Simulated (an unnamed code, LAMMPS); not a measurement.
## Glassy 63GeO2-37Al2O3 (mol %) (112 atoms): a reference run and its variants

Density of this cell: 3.52 g/cm³. The cell holds 112 atoms: 19 Ge, 22 Al and 71 O. Its edges and angles: a = 11.360 Å, b = 11.360 Å, c = 11.360 Å, α = 90.0°, β = 90.0°, γ = 90.0°. 112 atoms (19 Ge, 22 Al, 71 O) placed at random at 3.4 g/cm³, melted at 4000 K for 10 ps at fixed volume with the Morse and Coulomb pair potential with partial charges (Pedone, Malavasi, Menziani, Cormack and Segre, J. Phys. Chem. B 110, 11780 (2006)). Quenched from 4000 K to 300 K at 20 K/ps and fixed volume, held 10 ps at zero pressure.

Geometry: as in the input.

Reference run: Kohn-Sham DFT, PBE, PAW (set soft_2), plane waves (unnamed code), cutoff 420 eV, Γ point, fixed occupations.

```
r.m.s. force component                           : 1.212 eV/Å
pressure                                         : 10.23 GPa
gap (highest filled to lowest empty level) : 1.624 eV
SCF cycles                                       : 9
time                                             : 34 s on 4 threads of Arm Neoverse V2, shared host
```

Q: Estimate how much each variant changes the results, and its time and memory.
- functional HSE06
- functional r2SCAN (500 eV)
- functional LDA
- functional PBE0
- functional PBEsol

Each row is set against the plane-wave reference (Kohn-Sham DFT, PBE, PAW (set soft_2), plane waves; r.m.s. force component 1.21 eV/Å). Times are for 4 threads of Arm Neoverse V2, shared host. The reference's time includes grids, which some other runs skip.

```csv
run,"Δ force, r.m.s. (meV/Å)",share of r.m.s. force (%),Δ pressure (GPa),Δ gap (eV),cycles,time,host memory (GiB)
reference,-,-,-,-,9,34 s,2.2
functional HSE06,175,14.5,-5.73,1.74,19,11 min,5.8
functional r2SCAN (500 eV),144,11.9,-5.58,0.579,9,71 s,4.6
functional LDA,181,15.0,-8.54,-0.104,10,32 s,2.1
functional PBE0,176,14.5,-5.81,2.50,19,11 min,5.8
functional PBEsol,88.5,7.30,-3.85,-0.0493,10,31 s,2.2
```

Among the changes of functional, dispersion, potentials or spin set against this reference, functional LDA moves the forces most, by 181 meV/Å r.m.s. (15 %). The gap changes by +1.74 eV with HSE06. 

[Logs are printed without paths, hosts, clocks, repeated set-up lines and the standing remarks that a program may print on its own settings, such as how far it seeks lower states.]

[Hosts, paths, dates, database ids (printed as entryN), source tags and the programs' standing remarks are cut or masked in the printed files.]
